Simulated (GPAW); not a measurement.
# NiSn (P6_3/mmc): the Sn K absorption edge, part 2 of 2

What does one-electron theory with a core hole give for the Sn K edge of NiSn (P6_3/mmc)?

GPAW 26.7.0; X-ray absorption from dipole matrix elements to empty bands, plane-wave PAW revPBE.

So far. Step 3 (Spectrum without a core hole, Sn atom 1): Main maxima below 30 eV (height): 14.8 eV (1.08). A K edge sees empty p states on the absorber. Step 5 (Spectrum with XCH, Sn atom 1): Main maxima below 30 eV (height): 6.0 eV (1.08). 

### Step 7. Spectrum with XCH, Sn atom 1

A smaller cell brings the holes closer; here they are 4.0 Å apart.

Changed against the first core-hole run: supercell atoms from 12 to 4; the field's mesh follows (5×5×5 to 7×7×5).

xas.py reads:

```python
import numpy as np
from ase import Atoms
from ase.parallel import parprint, paropen
from gpaw import GPAW, PW, FermiDirac, Mixer, MixerDif, setup_paths
from gpaw.test import gen
setup_paths.insert(0, '.')
gen('Sn', name='fch1s', xcname='revPBE', corehole=(1, 0, 1), write_xml=True)
from gpaw.mpi import world
world.barrier()

atoms = Atoms('Sn2Ni2',
    cell=[[2.024, -3.50567083, 0],
     [-2.024, -3.50567083, 0],
     [0, 0, -5.123]],
    scaled_positions=[[0.33333333, 0.33333333, 0.25],
     [0.66666667, 0.66666667, 0.75],
     [0, 0, 0.5],
     [0, 0, 0]],
    magmoms=[0.0, 0.0, 2.0, 2.0],
    pbc=True)
atoms.calc = calc = GPAW(legacy_gpaw=True, mode=PW(430), xc='revPBE', setups={0: 'fch1s'},
    kpts={'size': (7, 7, 5), 'gamma': True}, occupations=FermiDirac(0.1),
    charge=-1, mixer=MixerDif(0.05, 8, 50), maxiter=150,
    convergence={'density': 0.0001}, txt='scf.txt')
energy = atoms.get_potential_energy() + calc.get_reference_energy()
ef = calc.get_fermi_level()
out = dict(energy=energy, fermi=ef, forces=atoms.get_forces().tolist(), magmoms=atoms.get_magnetic_moments().tolist())
parprint(f'all-electron energy {energy:.4f} eV, Fermi level {ef:.4f} eV')
ev = np.array([[calc.get_eigenvalues(k, s) for k in range(len(calc.get_ibz_k_points()))] for s in range(calc.get_number_of_spins())])
out['homo'], out['lumo'], out['counts'] = ev[ev < ef].max(), ev[ev > ef].min(), sorted(set((ev < ef).sum((0, 2)).tolist()))
out['filled'] = (ev[:, 0] < ef).sum(1).tolist()

from ase.units import Ha
from gpaw.xas import dipole_matrix_elements
nb = int(calc.get_number_of_electrons() / 2) + 56
top, nb = nb, nb + 8 + nb // 12
nscf = calc.fixed_density(kpts={'size': (7, 7, 5), 'gamma': True}, nbands=nb,
    convergence={'bands': top, 'eigenstates': 1e-5}, maxiter=60, txt='nscf.txt')
cell = atoms.cell.array
ops = [cell.T @ U.T @ np.linalg.inv(cell.T) for U in nscf.wfs.kd.symmetry.op_scc]
E = np.arange(-6, 34, 0.1)
fwhm = np.interp(E, [4, 25], [8.49, 8.49])
Y, X, zero, highest = 0, 0, 1e9, 1e9
for spin in range(nscf.get_number_of_spins()):
    wfs = nscf.wfs
    A = dipole_matrix_elements(wfs.setups[0])
    eps = np.zeros((wfs.kd.nibzkpts, nb))
    d = np.zeros((3, A.shape[1], wfs.kd.nibzkpts, nb), complex)
    for kpt in wfs.kpt_u:
        if kpt.s == spin and 0 in kpt.P_ani:
            eps[kpt.k] = kpt.eps_n * Ha
            d[:, :, kpt.k] = (kpt.weight * wfs.nspins / 2) ** 0.5 * np.inner(A, kpt.P_ani[0])
    world.sum(eps)
    world.sum(d)
    T = np.einsum('amkn,bmkn->abkn', d, d.conj()).real
    T = sum(np.einsum('ai,ijkn,bj->abkn', R, T, R) for R in ops) / len(ops)
    empty = eps > ef
    zero, highest = min(zero, eps[empty].min()), min(highest, eps[:, top - 1].min())
    lines = [(eps, T, empty)] if spin == 0 else lines + [(eps, T, empty)]
for eps, T, empty in lines:
    f = np.einsum('aakn->akn', T).reshape(3, -1)
    x = eps.ravel() - zero
    w = np.interp(x, E, fwhm) / 2.35482
    g = np.exp(-0.5 * ((E[:, None] - x) / w) ** 2) / (w * (2 * np.pi) ** 0.5)
    Y = Y + (f * empty.ravel()) @ g.T
    X = X + (f * ~empty.ravel()) @ g.T
out.update(E=E.round(2).tolist(), xas=Y.tolist(), xes=X.tolist(), zero=zero, valid=highest - zero, nk=len(eps), nb=nb)
for i in range(0, len(E), 10):
    parprint(f'{E[i]:7.2f}', *(f'{v:10.3e}' for v in Y[:, i]))
import json
with paropen('out.json', 'w') as f:
    json.dump(out, f)
```

Started as:

```sh
OMP_NUM_THREADS=1 mpirun -n 4 gpaw python xas.py
```

Wall time 92 s (4 MPI ranks of Arm Neoverse V2, shared host); peak memory 0.49 GiB.

These settings depart from the first run's and aren't meant as converged.

The scaled spectrum changes by 1 % r.m.s. The highest intensity below 24 eV goes from 6.0 eV (1.08) to 6.2 eV (1.08).

| E (eV) | first run | this run |
| --- | --- | --- |
| -2.0 | 0.36 | 0.37 |
| -0.5 | 0.55 | 0.57 |
| 1.0 | 0.76 | 0.77 |
| 2.5 | 0.93 | 0.93 |
| 4.0 | 1.04 | 1.04 |
| 5.5 | 1.08 | 1.08 |
| 7.0 | 1.07 | 1.08 |
| 8.5 | 1.06 | 1.06 |
| 10.0 | 1.05 | 1.05 |
| 11.5 | 1.05 | 1.05 |
| 13.0 | 1.05 | 1.04 |
| 14.5 | 1.04 | 1.03 |
| 16.0 | 1.02 | 1.00 |
| 17.5 | 0.98 | 0.97 |
| 19.0 | 0.95 | 0.95 |
| 20.5 | 0.92 | 0.92 |
| 22.0 | 0.89 | 0.90 |
| 23.5 | 0.86 | 0.88 |
| 25.0 | 0.84 | 0.85 |
| 26.5 | 0.82 | 0.82 |
| 28.0 | 0.81 | 0.80 |
| 29.5 | 0.81 | 0.80 |
| 31.0 | 0.82 | 0.80 |

### Step 8. What the core hole does

Both curves are counted from their own zero, so only the shift of weight within the empty states shows.

| E (eV) | no hole | XCH |
| --- | --- | --- |
| -2.0 | 0.30 | 0.36 |
| -1.0 | 0.41 | 0.49 |
| 0.0 | 0.53 | 0.62 |
| 1.0 | 0.66 | 0.76 |
| 2.0 | 0.78 | 0.88 |
| 3.0 | 0.88 | 0.97 |
| 4.0 | 0.96 | 1.04 |
| 5.0 | 1.02 | 1.07 |
| 6.0 | 1.05 | 1.08 |
| 7.0 | 1.06 | 1.07 |
| 8.0 | 1.06 | 1.06 |
| 9.0 | 1.06 | 1.05 |
| 10.0 | 1.06 | 1.05 |
| 11.0 | 1.06 | 1.04 |
| 12.0 | 1.07 | 1.05 |
| 13.0 | 1.08 | 1.05 |
| 14.0 | 1.08 | 1.04 |
| 15.0 | 1.08 | 1.03 |
| 16.0 | 1.08 | 1.02 |
| 17.0 | 1.06 | 0.99 |
| 18.0 | 1.05 | 0.97 |
| 19.0 | 1.02 | 0.95 |
| 20.0 | 1.00 | 0.93 |
| 21.0 | 0.98 | 0.91 |
| 22.0 | 0.96 | 0.89 |
| 23.0 | 0.94 | 0.87 |
| 24.0 | 0.92 | 0.85 |
| 25.0 | 0.90 | 0.84 |
| 26.0 | 0.88 | 0.82 |
| 27.0 | 0.86 | 0.81 |
| 28.0 | 0.85 | 0.81 |
| 29.0 | 0.84 | 0.81 |
| 30.0 | 0.83 | 0.81 |
| 31.0 | 0.83 | 0.82 |
| 32.0 | 0.84 | 0.83 |

With each curve scaled to its own mean, the area from −2 to 6 eV with the hole is 6.6 against 5.9, and the centre of weight from −1 to 20 eV moves by -0.4 eV (first and strongest maxima below 20 eV: 14.8 eV (1.08) without the hole, 6.0 eV (1.08) with it), a small effect on these measures.

### Step 9. Summary of results

```
absorber and edge             : Sn K, atom 1 of the ground-state input (counted from 1)
surroundings                  : 6 Ni at 2.67 Å (6-fold, site symmetry -6m2)
highest intensity below 24 eV : 6.0 eV above the zero, height 1.08
```

What this shows: The Sn K edge of atom 1, with 6 Ni at 2.67 Å (6-fold, site symmetry -6m2), has its highest intensity of the first 24 eV at 6.0 eV above the zero, 1.1 times the mean level of the first 20 eV (Gaussian full width 8.49 eV). With each curve scaled to its own mean, the area from −2 to 6 eV with the hole is 6.6 against 5.9, and the centre of weight from −1 to 20 eV moves by -0.4 eV (first and strongest maxima below 20 eV: 14.8 eV (1.08) without the hole, 6.0 eV (1.08) with it), a small effect on these measures. A cell with holes 4.0 Å apart changes the curve by 1 % r.m.s. (1 % after the best shift). The hole lies in one spin channel, while the script sums the empty states of both and takes the lower zero; where the two channels are split, this blurs and shifts the curve. The script folds with a Gaussian, whereas the core hole's own line is a Lorentzian, so the onset is too steep and the first peak too high. The starting moments shrank to 0.00 μB or less, so this is hardly a magnetic state. The structure is a published determination, not relaxed.

[Logs are printed without paths, hosts, clocks, repeated set-up lines and the standing remarks that a program may print on its own settings, such as how far it seeks lower states.]

[Hosts, paths, dates, database ids (printed as entryN), source tags and the programs' standing remarks are cut or masked in the printed files.]

[Lists of maxima count a maximum above −3 eV only where it reaches 4 % of the highest in the window and stands out from its surroundings by 2 % of it (1.5 % where it reaches 55 %); shoulders and weaker maxima are passed over, and of the rest the first, up to two pre-edge ones and the few strongest are named.]
